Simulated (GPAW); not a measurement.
Two runs on CsGeCl3 (R3m).

The structure is trigonal, space group R3m (No. 160). The conventional cell has a = 7.694 Å, b = 7.694 Å, c = 9.535 Å, α = 90.00°, β = 90.00°, γ = 120.00°. Cs has 12 Cl at 3.86 to 3.90 Å nearest. Ge has 3 Cl at 2.37 Å nearest. Nearest to Cl lie 2 Ge at 2.37 to 3.10 Å and 4 Cs at 3.86 to 3.90 Å. Farther neighbours and most contacts between anions are not listed.

```cif
data_structure
_symmetry_space_group_name_H-M 'P 1'
_symmetry_Int_Tables_number 1
_cell_length_a 5.4619
_cell_length_b 5.4619
_cell_length_c 5.4619
_cell_angle_alpha 89.546
_cell_angle_beta 89.546
_cell_angle_gamma 89.546
_cell_volume 162.93
loop_
_atom_site_label
_atom_site_type_symbol
_atom_site_fract_x
_atom_site_fract_y
_atom_site_fract_z
_atom_site_occupancy
Cs1 Cs 0.99840 0.99840 0.99840 1
Ge2 Ge 0.51553 0.51553 0.51553 1
Cl3 Cl 0.49671 0.49671 0.94864 1
Cl4 Cl 0.49671 0.94864 0.49671 1
Cl5 Cl 0.94864 0.49671 0.49671 1
```

The cell and positions are those that the Materials Project relaxed with its own functionals (PBE, PBE+U or r2SCAN), kept fixed. Spin-orbit coupling is left out unless a run names it.

The first (GPAW, G0W0 on LDA, PAW, 4×4×4 mesh, 193 bands, screening to 65 eV, Godby-Needs plasmon pole) moved the gap on the mesh from 1.95 eV to 3.27 eV.

Q: What gap does the second give (GPAW, G0W0 on LDA, PAW, 4×4×4 mesh, 193 bands, screening to 65 eV, full frequency, Hilbert transform)?

3.24 eV, that is −0.03 eV from the first. These two treatments agree here; that need not hold for other pole counts or grids.

These stock PAW sets were not made for GW; the filled d or f shell of Ge lies in the frozen core, which bears on start and correction.

In the G0W0 run levels were corrected at 2 k points alone, so a gap called «on the mesh» is the least over those, and an edge elsewhere would be missed.

Wall times in the study that this comes from, which may hold more runs than are used here (GPAW, LDA, CsGeCl3, 5 atoms, k-mesh 4×4×4, cutoff 450 eV), all on 4 MPI ranks of AMD EPYC 9R45 (Zen 5), shared host:

| run | bands | screening cutoff | frequencies | wall time |
| --- | --- | --- | --- | --- |
| states at fixed density | 203 | – | – | 43 s |
| G0W0 | 193 | 65 eV | plasmon pole | 79 s |
| G0W0 | 193 | 65 eV | full frequency | 96 s |

Each time is that of one step. Some steps read the files of earlier runs, which need not all be listed here.

[Paths, hosts, dates, memory and timing lines, banners, echoed tables and standing remarks are left out of the program output.]

[Logs are printed without paths, hosts, clocks, repeated set-up lines and the standing remarks that a program may print on its own settings, such as how far it seeks lower states.]

[Runs of the session that timed out or met a known fault of the program may be left out.]

[Hosts, paths, dates, database ids (printed as entryN), source tags and the programs' standing remarks are cut or masked in the printed files.]
